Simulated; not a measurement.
# Charge state −1 of N_F in KAsF6 (R-3)

Aim: the structure, spin and electronic states of N_F in KAsF6 (R-3) with charge −1. The model is a cell of 64 host atoms with 1 F taken out and 1 N put in.

Program: an electronic-structure code. Level of theory: plane-wave PAW DFT, PBEsol; relaxation and single points of a defect supercell at fixed charge in a uniform background. Results are calculated unless marked as measured.

## 1. Set-up

The cell holds 64 atoms: 8 K, 8 As, 47 F and 1 N. Its edges and angles: a = 9.871 Å, b = 9.871 Å, c = 9.871 Å, α = 98.2°, β = 98.2°, γ = 98.2°. It derives from KAsF6 (space group R-3). Nearest the centre at fractional (0.388, 0.361, 0.538): N14 at 0.00 Å, As58 at 1.75 Å, F23 at 2.46 Å, F37 at 2.46 Å, F32 at 2.50 Å, F43 at 2.50 Å, K9 at 2.91 Å, F11 at 2.93 Å. The cell carries charge −1.

Coordinates:

```xyz
64
Lattice="7.4595 4.3068 4.8216 -7.4595 4.3068 4.8216 0.0000 -8.6135 4.8216" Properties=species:S:1:pos:R:3 pbc="T T T"
K     0.0000    0.0000    3.6162
As    0.0000    0.0000    0.0000
F    -2.4125    1.6239    3.4377
F    -0.2001   -2.9012    3.4377
F    -2.6126   -1.2774    3.7947
F     0.2001    2.9012    3.7947
F     2.4125   -1.6239    3.7947
F     2.6126    1.2774    3.4377
K     0.0000   -4.3068    6.0271
As    0.0000   -4.3068    2.4108
F    -2.4125   -2.6829    5.8485
F    -0.2001   -7.2080    5.8485
F    -2.6126   -5.5841    6.2056
N     0.2001   -1.4055    6.2056
F     2.4125   -5.9306    6.2056
F     2.6126   -3.0294    5.8485
K    -3.7298    2.1534    6.0271
As   -3.7298    2.1534    2.4108
F    -6.1423    3.7773    5.8485
F    -3.9298   -0.7478    5.8485
F    -6.3423    0.8760    6.2056
F    -3.5297    5.0546    6.2056
F    -1.3173    0.5295    6.2056
F    -1.1172    3.4307    5.8485
K    -3.7298   -2.1534    8.4379
As   -3.7298   -2.1534    4.8216
F    -6.1423   -0.5295    8.2594
F    -3.9298   -5.0546    8.2594
F    -6.3423   -3.4307    8.6164
F    -3.5297    0.7478    8.6164
F    -1.3173   -3.7773    8.6164
F    -1.1172   -0.8760    8.2594
K     3.7298    2.1534    6.0271
As    3.7298    2.1534    2.4108
F     1.3173    3.7773    5.8485
F     3.5297   -0.7478    5.8485
F     1.1172    0.8760    6.2056
F     3.9298    5.0546    6.2056
F     6.1423    0.5295    6.2056
F     6.3423    3.4307    5.8485
K     3.7298   -2.1534    8.4379
As    3.7298   -2.1534    4.8216
F     1.3173   -0.5295    8.2594
F     3.5297   -5.0546    8.2594
F     1.1172   -3.4307    8.6164
F     3.9298    0.7478    8.6164
F     6.1423   -3.7773    8.6164
F     6.3423   -0.8760    8.2594
K     0.0000    4.3068    8.4379
As    0.0000    4.3068    4.8216
F    -2.4125    5.9306    8.2594
F    -0.2001    1.4055    8.2594
F    -2.6126    3.0294    8.6164
F     0.2001    7.2080    8.6164
F     2.4125    2.6829    8.6164
F     2.6126    5.5841    8.2594
K     0.0000    0.0000   10.8487
As    0.0000    0.0000    7.2325
F    -2.4125    1.6239   10.6702
F    -0.2001   -2.9012   10.6702
F    -2.6126   -1.2774   11.0272
F     0.2001    2.9012   11.0272
F     2.4125   -1.6239   11.0272
F     2.6126    1.2774   10.6702
```

The host's dielectric constants go in as inputs: (1.98, 1.98, 2.03) for the electrons alone, (8.00, 8.00, 5.61) with the ions, computed on the host (DFPT, PBEsol).

The cell's shortest repeat is 9.9 Å.

The run is spin-polarised, with the moment locked to 1 μB.

## 2. Relaxing the atoms, PBEsol

Each atom starts 0.05 Å or so off its site in a random direction. Forces are taken at one point at (¼, ¼, ¼). The cell holds 1 electron more than the neutral one, with a uniform background that keeps it neutral on the whole. The electron count is odd, so at least one spin is unpaired; this run locks the moment at 1 μB.

The input, qm1_M1.relax/input.yaml:

```yaml
crystal:
  lattice:
    - [3.72977323, 2.15338558, 2.41082324]
    - [-3.72977323, 2.15338558, 2.41082324]
    - [0.0, -4.30677116, 2.41082324]
  atoms:
    - { symbol: K, position: [0.5, 0.5, 0.5] }
    - { symbol: As, position: [0.0, 0.0, 0.0] }
    - { symbol: F, position: [0.27758829, 0.92441315, 0.22395147] }
    - { symbol: F, position: [0.22395147, 0.27758829, 0.92441315] }
    - { symbol: F, position: [0.07558685, 0.77604853, 0.72241171] }
    - { symbol: F, position: [0.77604853, 0.72241171, 0.07558685] }
    - { symbol: F, position: [0.72241171, 0.07558685, 0.77604853] }
    - { symbol: F, position: [0.92441315, 0.22395147, 0.27758829] }
  supercell: [2, 2, 2]
  defects: [{ substitution: { at: 13, symbol: "N" } }]
total_charge: -1
basis:
  ecutwfc: 420
  xc_grid: 2
hamiltonian:
  xc: pbesol
kpoints:
  mp_grid: { grid: [1, 1, 1], shift: [0.25, 0.25, 0.25] }
magnetization:
  spin_polarized: true
  initial_magnetization: 1
  spin_locking: { lock_magnetization: hard }
scf:
  occupations: { method: fixed }
  max_iter: 60
output:
  forces: true
  charged_corrections: { epsilon: [1.98, 1.98, 2.03], static_epsilon: [8.0, 8.0, 5.61] }
relax:
  f_tol: 0.02
  max_steps: 80
  random_displacement: { amplitude: 0.05, seed: 8427 }
checkpoint:
  write: "../qm1_M1.relax.run"
  compress: false
  write_wavefunctions: true
  write_every: 100000
```

Started as:

```console
dft run input.yaml --threads 4 --pin off --max-ram 6594MiB --backend cpu --events-out ev --progress --plain --runs-dir out
```

Numbers of over 12 decimals in the logs are rounded to 6 here.

Output:

```text
[... repeated set-up lines and file paths are left out, and long positions are rounded to six places ...]
Engine: dft, aarch64-unknown-linux-gnu
Pseudopotentials: kind: paw
Pseudopotential: K, paw, valence charge 9, recommended cutoff 420 eV (normal), K.paw
Pseudopotential: As, paw, valence charge 15, recommended cutoff 420 eV (normal), As.paw
Pseudopotential: F, paw, valence charge 7, recommended cutoff 420 eV (normal), F.paw
Pseudopotential: N, paw, valence charge 5, recommended cutoff 420 eV (normal), N.paw
Functional definition: PBEsol
  exchange = pbesol_x
  correlation = pbesol_c
Crystal: 64 atoms, lattice volume = 929.417 Å³
Basis set: ecut = 420 eV, 18215 PW (Γ), exchange–correlation on 144×144×144 points (8 copies of the dense FFT grid, shifted against one another)
Bands: 328, of which v1, the nominal top of the filled ones, is band 264 counted from 1 (263 counted from 0)
Symmetry: 1 space group operations
k-points: 1
Non-local potential: K, projectors of the file, l = 0: 3, l = 1: 2, l = 2: 2
Non-local potential: As, projectors of the file, l = 0: 2, l = 1: 2, l = 2: 3, l = 3: 1
Non-local potential: F, projectors of the file, l = 0: 2, l = 1: 2, l = 2: 1
Non-local potential: N, projectors of the file, l = 0: 2, l = 1: 2, l = 2: 1
PAW form: soft (Blöchl's): semilocal exchange-correlation on the pseudo side does not see the compensation charge
PAW frozen core: K, regenerated for the run's functional, and the local potential with it (the file was generated under x = pbe(κ = 0.804, μ = 0.219515), c = pbe(β = 0.066725))
PAW frozen core: As, regenerated for the run's functional, and the local potential with it (the file was generated under x = pbe(κ = 0.804, μ = 0.219515), c = pbe(β = 0.066725))
PAW frozen core: F, regenerated for the run's functional, and the local potential with it (the file was generated under x = pbe(κ = 0.804, μ = 0.219515), c = pbe(β = 0.066725))
PAW frozen core: N, regenerated for the run's functional, and the local potential with it (the file was generated under x = pbe(κ = 0.804, μ = 0.219515), c = pbe(β = 0.066725))
PAW one-centre angular grid: K, 110 points (default); XC on 64 Gauss nodes
PAW one-centre angular grid: As, 590 points (default); XC on 64 Gauss nodes
PAW one-centre angular grid: F, 110 points (default); XC on 64 Gauss nodes
PAW one-centre angular grid: N, 110 points (default); XC on 64 Gauss nodes
Initial density: superposition of atomic densities (chi_scale 0.1, normalization cell, long waves kept (reshape's long-wave potential 0.22 eV rms))
Starting moments: Σ|m| = 1 μB on 64 of 64 sites
Initial wavefunctions: pseudopotential atomic-orbital guess
Functional: x = pbesol(κ = 0.804, μ = 0.123457), c = pbesol(β = 0.046)
SCF iter   1: F=—  HF=-88680.685089 eV  |F-HF|=—  |Δ(HF+E_count)|=         —  Δρ=5.37e-2 (↑5.23e-2 ↓5.37e-2)  dr2=1.09e2  dr2_m=1.22e-1  M=1.000 μB ∫|m|=1.062 μB  β_m=0.30  ethr=3.10e-3  ⟨swp⟩=4.0  Hψ=2378  notcnv=0  defer=120
preconditioner: auto → Resta (q_TF=auto, 2.482 Å⁻¹)  ε∞=3.5  [insulator: Δε(μ)=0.095 eV  Ē_g=16.102 eV  n_scr=230 (ndim 8)  ℏωp=25.3 eV  f_vac=0.111  ε∞_Penn≈3.5]
spin=Collinear: Resta preconditioning applied to the charge; magnetization (m = ρ↑ − ρ↓) channel mixes plain (no charge-response kernel on spin).
SCF iter   2: F=—  HF=-88658.124617 eV  |F-HF|=—  |Δ(HF+E_count)|=    2.26e1  Δρ=3.08e-2 (↑2.86e-2 ↓3.08e-2)  dr2=2.82e1  dr2_m=6.47e-1  M=1.000 μB ∫|m|=1.108 μB  β_m=0.40  ethr=3.10e-3  ⟨swp⟩=3.0  Hψ=1177  notcnv=0  defer=121
SCF iter   3: F=—  HF=-88648.618594 eV  |F-HF|=—  |Δ(HF+E_count)|=    9.51e0  Δρ=1.45e-2 (↑1.44e-2 ↓1.45e-2)  dr2=9.08e0  dr2_m=1.70e-1  M=1.000 μB ∫|m|=1.083 μB  β_m=0.53  ethr=3.10e-3  ⟨swp⟩=2.0  Hψ=1164  notcnv=0  defer=117
SCF iter   4: F=—  HF=-88644.532322 eV  |F-HF|=—  |Δ(HF+E_count)|=    4.09e0  Δρ=8.01e-3 (↑4.23e-3 ↓8.01e-3)  dr2=1.44e0  dr2_m=8.72e-2  M=1.000 μB ∫|m|=1.735 μB  β_m=0.56  ethr=1.72e-3  ⟨swp⟩=2.0  Hψ=1162  notcnv=0  defer=119
SCF iter   5: F=—  HF=-88644.334462 eV  |F-HF|=—  |Δ(HF+E_count)|=   1.98e-1  Δρ=4.09e-3 (↑2.76e-3 ↓4.09e-3)  dr2=7.38e-1  dr2_m=1.27e-2  M=1.000 μB ∫|m|=1.162 μB  β_m=0.61  ethr=2.72e-4  ⟨swp⟩=2.0  Hψ=1015  notcnv=0  defer=123
SCF iter   6: F=—  HF=-88644.244836 eV  |F-HF|=—  |Δ(HF+E_count)|=   8.96e-2  Δρ=5.23e-3 (↑1.75e-3 ↓5.23e-3)  dr2=4.32e-1  dr2_m=5.21e-2  M=1.000 μB ∫|m|=1.861 μB  β_m=0.52  ethr=1.40e-4  ⟨swp⟩=2.0  Hψ=767  notcnv=0  defer=125
SCF iter   7: F=—  HF=-88644.226464 eV  |F-HF|=—  |Δ(HF+E_count)|=   1.84e-2  Δρ=2.09e-3 (↑8.25e-4 ↓2.09e-3)  dr2=7.02e-2  dr2_m=7.73e-3  M=1.000 μB ∫|m|=1.636 μB  β_m=0.65  ethr=8.20e-5  ⟨swp⟩=2.0  Hψ=629  notcnv=0  defer=125
SCF iter   8: F=—  HF=-88644.225207 eV  |F-HF|=—  |Δ(HF+E_count)|=   1.26e-3  Δρ=1.15e-3 (↑3.12e-4 ↓1.15e-3)  dr2=2.16e-2  dr2_m=2.57e-3  M=1.000 μB ∫|m|=1.615 μB  β_m=0.61  ethr=1.33e-5  ⟨swp⟩=2.0  Hψ=911  notcnv=0  defer=125
SCF iter   9: F=—  HF=-88644.225326 eV  |F-HF|=—  |Δ(HF+E_count)|=   1.19e-4  Δρ=1.66e-4 (↑8.30e-5 ↓1.66e-4)  dr2=5.47e-4  dr2_m=4.16e-5  M=1.000 μB ∫|m|=1.547 μB  β_m=0.66  ethr=4.09e-6  ⟨swp⟩=2.0  Hψ=717  notcnv=0  defer=124
SCF iter  10: F=—  HF=-88644.226180 eV  |F-HF|=—  |Δ(HF+E_count)|=   8.54e-4  Δρ=5.65e-5 (↑3.88e-5 ↓5.65e-5)  dr2=4.76e-5  dr2_m=7.16e-6  M=1.000 μB ∫|m|=1.539 μB  β_m=0.79  ethr=1.04e-7  ⟨swp⟩=2.0  Hψ=907  notcnv=0  defer=114
SCF iter  11: F=—  HF=-88644.226234 eV  |F-HF|=—  |Δ(HF+E_count)|=   5.36e-5  Δρ=8.16e-5 (↑1.99e-5 ↓8.16e-5)  dr2=1.14e-4  dr2_m=1.36e-5  M=1.000 μB ∫|m|=1.531 μB  β_m=0.79  ethr=1.90e-9  ⟨swp⟩=4.0  Hψ=1751  notcnv=0
SCF iter  12: F=—  HF=-88644.226233 eV  |F-HF|=—  |Δ(HF+E_count)|=   2.89e-7  Δρ=3.68e-5 (↑1.04e-5 ↓3.68e-5)  dr2=2.32e-5  dr2_m=2.73e-6  M=1.000 μB ∫|m|=1.539 μB  β_m=0.77  ethr=9.04e-9  ⟨swp⟩=2.0  Hψ=1059  notcnv=0  defer=115
SCF iter  13: F=—  HF=-88644.226233 eV  |F-HF|=—  |Δ(HF+E_count)|=   2.74e-7  Δρ=1.27e-5 (↑6.50e-6 ↓1.27e-5)  dr2=1.56e-6  dr2_m=3.24e-7  M=1.000 μB ∫|m|=1.537 μB  β_m=0.78  ethr=1.90e-9  ⟨swp⟩=3.0  Hψ=1718  notcnv=0
SCF iter  14: F=-88644.226233 eV  HF=-88644.226233 eV  |F-HF|=5.53e-7  |Δ(HF+E_count)|=   3.06e-7  Δρ=8.39e-6 (↑3.41e-6 ↓8.39e-6)  dr2=8.98e-7  dr2_m=1.50e-7  M=1.000 μB ∫|m|=1.537 μB  ethr=2.96e-10  ⟨swp⟩=3.0  Hψ=1718  notcnv=0
SCF 1 converged in 14 iterations: F = -88644.226233 eV  dr2 = 8.98e-7
  greatest PAW one-centre occupation: 1.000 electrons in one spin orbital (limit 2), on the As atom at site 1 (counted from 0), in its partial waves of l = 2
relax step   1: F+E_penalty+E_count = -88644.22623293 eV  Δ(F+E_penalty+E_count) = +0.000e0 eV  max|allowed force component| = 4.322e0 eV/Å  Δτ_max = 0.0000 Å  (14 SCF iters, dr2 threshold 1.00e-5 eV, accepted)
[... the SCF cycles and remarks between the steps are left out from here to the last step ...]
relax step   2: F+E_penalty+E_count = -88645.55144318 eV  Δ(F+E_penalty+E_count) = -1.325e0 eV  max|allowed force component| = 3.326e0 eV/Å  Δτ_max = 0.1965 Å  (7 SCF iters, dr2 threshold 1.00e-4 eV, accepted)
relax step   3: F+E_penalty+E_count = -88646.05859567 eV  Δ(F+E_penalty+E_count) = -5.072e-1 eV  max|allowed force component| = 8.124e-1 eV/Å  Δτ_max = 0.1662 Å  (9 SCF iters, dr2 threshold 1.00e-4 eV, accepted)
relax step   4: F+E_penalty+E_count = -88646.15022872 eV  Δ(F+E_penalty+E_count) = -9.163e-2 eV  max|allowed force component| = 4.811e-1 eV/Å  Δτ_max = 0.0970 Å  (6 SCF iters, dr2 threshold 4.12e-5 eV, accepted)
relax step   5: F+E_penalty+E_count = -88646.16610219 eV  Δ(F+E_penalty+E_count) = -1.587e-2 eV  max|allowed force component| = 2.654e-1 eV/Å  Δτ_max = 0.0396 Å  (8 SCF iters, dr2 threshold 1.45e-5 eV, accepted)
relax step   6: F+E_penalty+E_count = -88646.17035903 eV  Δ(F+E_penalty+E_count) = -4.257e-3 eV  max|allowed force component| = 2.622e-2 eV/Å  Δτ_max = 0.0202 Å  (7 SCF iters, dr2 threshold 2.14e-5 eV, accepted)
relax step   7: F+E_penalty+E_count = -88646.17035950 eV  Δ(F+E_penalty+E_count) = -4.679e-7 eV  max|allowed force component| = 2.599e-2 eV/Å  Δτ_max = 0.0000 Å  (5 SCF iters, accepted)
relax step   8: F+E_penalty+E_count = -88646.17111541 eV  Δ(F+E_penalty+E_count) = -7.559e-4 eV  max|allowed force component| = 4.261e-2 eV/Å  Δτ_max = 0.0498 Å  (11 SCF iters, accepted)
relax step   9: F+E_penalty+E_count = -88646.17188042 eV  Δ(F+E_penalty+E_count) = -7.650e-4 eV  max|allowed force component| = 5.549e-3 eV/Å  Δτ_max = 0.0146 Å  (6 SCF iters, dr2 threshold 1.78e-6 eV, accepted)
iter 1 solved again at ethr=2.15e-10 eV; its pass at ethr=3.10e-3 eV (dr2=1.13e-6 eV) is discarded
SCF iter   1: F=—  HF=-88646.171881 eV  |F-HF|=—  |Δ(HF+E_count)|=         —  Δρ=6.51e-6 (↑6.38e-6 ↓6.51e-6)  dr2=1.13e-6  dr2_m=1.27e-8  M=1.000 μB ∫|m|=1.081 μB  β_m=0.30  ethr=2.15e-10  ⟨swp⟩=1.0  Hψ=1610  notcnv=0  defer=112
SCF iter   2: F=—  HF=-88646.171881 eV  |F-HF|=—  |Δ(HF+E_count)|=   1.15e-7  Δρ=2.87e-6 (↑2.31e-6 ↓2.87e-6)  dr2=1.89e-7  dr2_m=8.70e-9  M=1.000 μB ∫|m|=1.081 μB  β_m=0.37  ethr=2.15e-10  ⟨swp⟩=2.0  Hψ=889  notcnv=0  defer=112
iter 3 did not close the SCF: its close was put off for a magnetic moment that had not settled (scf_convergence_deferred on its scf_iter line)
SCF iter   3: F=-88646.171881 eV  HF=-88646.171881 eV  |F-HF|=7.66e-8  |Δ(HF+E_count)|=   8.79e-8  Δρ=1.85e-6 (↑1.17e-6 ↓1.85e-6)  dr2=7.09e-8  dr2_m=5.85e-9  M=1.000 μB ∫|m|=1.081 μB  β_m=0.69  ethr=1.90e-11  ⟨swp⟩=3.5  Hψ=1529  notcnv=0
SCF iter   4: F=-88646.171881 eV  HF=-88646.171881 eV  |F-HF|=8.41e-9  |Δ(HF+E_count)|=   9.69e-8  Δρ=9.63e-7 (↑7.01e-7 ↓9.63e-7)  dr2=1.31e-8  dr2_m=1.21e-9  M=1.000 μB ∫|m|=1.081 μB  ethr=1.34e-11  ⟨swp⟩=1.5  Hψ=1657  notcnv=0
SCF 10 converged in 4 iterations: F = -88646.171881 eV  dr2 = 1.31e-8
relax step  10: F+E_penalty+E_count = -88646.17188109 eV  Δ(F+E_penalty+E_count) = -6.705e-7 eV  max|allowed force component| = 5.140e-3 eV/Å  Δτ_max = 0.0000 Å  (4 SCF iters, accepted)
NSCF: frozen V_eff on 1 k-points
the band table was solved once a step of the walk had ended and its energy, with any forces and stress, was formed, with the checks that follow a solve (2698 applications of the Hamiltonian). They found nothing against the state; [...]
SCF converged after 4 iterations
Magnetization: 1.0000 μB (264.0000 up, 263.0000 down)
Absolute magnetization: 1.0819 μB (∫|ρ↑−ρ↓|, with the PAW one-centre terms)
Spin contamination: 0.0045 ħ² per cell (⟨S²⟩ above its minimum at these occupations)
Per-site moments (μB) at R_I (Å): [(-0.000786547, 1.139587), (-1.6564310150755528e-5, 0.722288), (-5.828868879135007e-6, 0.722277), [... 61 left out ...]
Free energy (F): -88646.171881 eV
Harris-Foulkes:  -88646.171881 eV  (|F-HF|=8.41e-9)
Internal energy: -88646.171881 eV  (E = F + TS)
E sigma→0 (E₀):  -88646.171881 eV
Fermi energy:    4.803359 (↑ 4.310234, ↓ 4.803359) eV
--- Per-component energies (eV) ---
  E_band       = -5930.519231
  E_kinetic    = 12677.714896
  E_local      = -58593.509371  (includes V_loc(G=0)·N_el)
  E_nonlocal   = -1655.570572
  E_hartree    = 25011.537977
  E_xc         = -5430.377924
  E_vxc        = -6759.945449  (∫ρ·V_xc dr)
  E_paw        = -29738.189849  (= ΣΔE_a)
  E_vpaw       = -1622.378316  (= ΣTr[D̂ρ^β])
  E_aug_tail   = 0.095610  (compensation charges beyond the density's cutoff)
  E_ewald      = -30928.490062
  E_core_change = 10.617413  (= ΣΔE_core)
  E_smearing   = -0.000000  (= −TS)
  E_closure    = 0.000000  (closes the sum)
  E_deformation_potential = -11.020310  (in the stress; not in F)
  Σ components = -88646.171881   (vs F -88646.171881, Δ=0.00e0)
--- Forces (eV/Å), atoms counted from 1 ---
  atom   1  K     -0.00057068    -0.00058837     0.00148761
  atom   2  As    -0.00008684     0.00103996    -0.00011936
  [... 6 atoms left out ...]
  atom   9  K      0.00121015     0.00106978    -0.00025851
  [... 1 atom left out ...]
  atom  11  F      0.00065834    -0.00154968     0.00020078
  [... 2 atoms left out ...]
  atom  14  N     -0.00100930     0.00514082     0.00062718
  [... 1 atom left out ...]
  atom  16  F      0.00128887     0.00036297    -0.00027263
  [... 6 atoms left out ...]
  atom  23  F      0.00158081    -0.00155578    -0.00306161
  [... 8 atoms left out ...]
  atom  32  F     -0.00183630    -0.00459544     0.00173356
  [... 4 atoms left out ...]
  atom  37  F     -0.00097449    -0.00152977    -0.00070357
  [... 5 atoms left out ...]
  atom  43  F      0.00088143     0.00080617     0.00299267
  [... 14 atoms left out ...]
  atom  58  As    -0.00021427     0.00422459    -0.00403045
  [... 6 atoms left out ...]
  max |Σ_I F_I| component: 3.26e-5 eV/Å
--- Charged-cell corrections in eV (Makov–Payne, q = -1.000 e, ε = [8.000, 8.000, 5.610]) ---
  F (periodic)     = -88646.171881  (uncorrected; the corrections below are reported, never added to it)
  E_corr1          = +0.294588  (monopole, q²α_M/2ε̄L, of the cell on which ε is isotropic)
  F Makov-Payne    = -88645.877293  (F + E_corr1; no measured alignment; for a localised charge, not one spread in a band: unchecked)
  no potential alignment in this run, which stands beside a crystal: run the host's input off dft write-host-input, and read the two finished runs by dft place-levels (neither reads a slab, a wire or a sheet, whose cell leaves a vacuum)
--- Band table (eV) ---
  k-point 0 ↑: bands = ["-34.7385", "-34.7351", "-34.7343", "-34.7319", [... 320 left out ...] "13.3443", "13.3596", "13.3790", "13.4031"]
  k-point 0 ↓: bands = ["-34.7384", "-34.7351", "-34.7342", "-34.7319", [... 320 left out ...] "13.3455", "13.3625", "13.3860", "13.4104"]
--- Relaxed structure (10 steps of the walk, 10 accepted, 0 SCFs on fresh bases) ---
  F+E_penalty+E_count = -88646.17188109 eV   max|allowed force component| = 5.140e-3 eV/Å
  atoms:
    - { symbol: K, position: [0.262767, 0.258539, 0.259210] }
    - { symbol: As, position: [-0.000823, -0.002471, 0.000406] }
    [... 6 atoms left out ...]
    - { symbol: K, position: [0.258232, 0.253844, 0.735827] }
    [... 1 atom left out ...]
    - { symbol: F, position: [0.138471, 0.463645, 0.612720] }
    [... 2 atoms left out ...]
    - { symbol: N, position: [0.377474, 0.353763, 0.534188] }
    [... 1 atom left out ...]
    - { symbol: F, position: [0.464555, 0.108994, 0.640098] }
    [... 6 atoms left out ...]
    - { symbol: F, position: [0.366714, 0.554641, 0.385830] }
    [... 8 atoms left out ...]
    - { symbol: F, position: [0.471507, 0.626936, 0.645672] }
    [... 4 atoms left out ...]
    - { symbol: F, position: [0.553019, 0.396253, 0.355424] }
    [... 5 atoms left out ...]
    - { symbol: F, position: [0.649997, 0.463464, 0.616474] }
    [... 14 atoms left out ...]
    - { symbol: As, position: [0.496275, 0.493876, 0.504147] }
    [... 6 atoms left out ...]
```

The job ended after 5.2 min (4 threads of Arm Neoverse V2, shared host; peak memory 3.4 GiB; 20 min of CPU time).

Step by step:

| step | energy less that of the first step (eV) | largest force component (eV/Å) |
| --- | --- | --- |
| 1 | 0.0000 | 4.3216 |
| 2 | -1.3252 | 3.3256 |
| 3 | -1.8324 | 0.8124 |
| 4 | -1.9240 | 0.4811 |
| 5 | -1.9399 | 0.2654 |
| 6 | -1.9441 | 0.0262 |
| 7 | -1.9441 | 0.0260 |
| 8 | -1.9449 | 0.0426 |
| 9 | -1.9456 | 0.0055 |
| 10 | -1.9456 | 0.0051 |

The atoms that moved most (Å, from the sites as typed, ahead of the random displacement, the mean shift of all atoms taken out):

| atom | dx | dy | dz | length |
| --- | --- | --- | --- | --- |
| K49 | -0.022 | -0.226 | -0.016 | 0.228 |
| K25 | 0.199 | 0.076 | 0.003 | 0.213 |
| K41 | -0.147 | 0.109 | -0.018 | 0.184 |
| F23 | -0.095 | 0.114 | 0.099 | 0.178 |
| F37 | 0.042 | 0.150 | 0.087 | 0.178 |
| K9 | 0.022 | 0.173 | -0.008 | 0.174 |
| F32 | -0.053 | 0.044 | 0.152 | 0.167 |
| K33 | -0.147 | -0.057 | 0.012 | 0.158 |

The largest force component ends at 0.0051 eV/Å, within the tolerance of 0.02 eV/Å. The energy fell by 1.95 eV, counted from the randomly displaced start.

Neighbours of N14 at the end:

| atom | distance (Å) |
| --- | --- |
| As58 | 1.769 |
| F23 | 2.632 |
| F37 | 2.677 |
| K9 | 2.686 |
| F43 | 2.715 |
| F32 | 2.738 |
| K1 | 2.763 |
| F11 | 2.890 |

[end of part 1 of 2]

[Logs are printed without paths, hosts, clocks, repeated set-up lines and the standing remarks that a program may print on its own settings, such as how far it seeks lower states.]

[Hosts, paths, dates, database ids (printed as entryN), source tags and the programs' standing remarks are cut or masked in the printed files.]

[A defect's name tells the site on which it was built; relaxed atoms can leave that site.]

[For some hosts the program warned that the k-mesh of the response run may be too coarse for force constants and the static dielectric constant; such warnings are not shown here.]
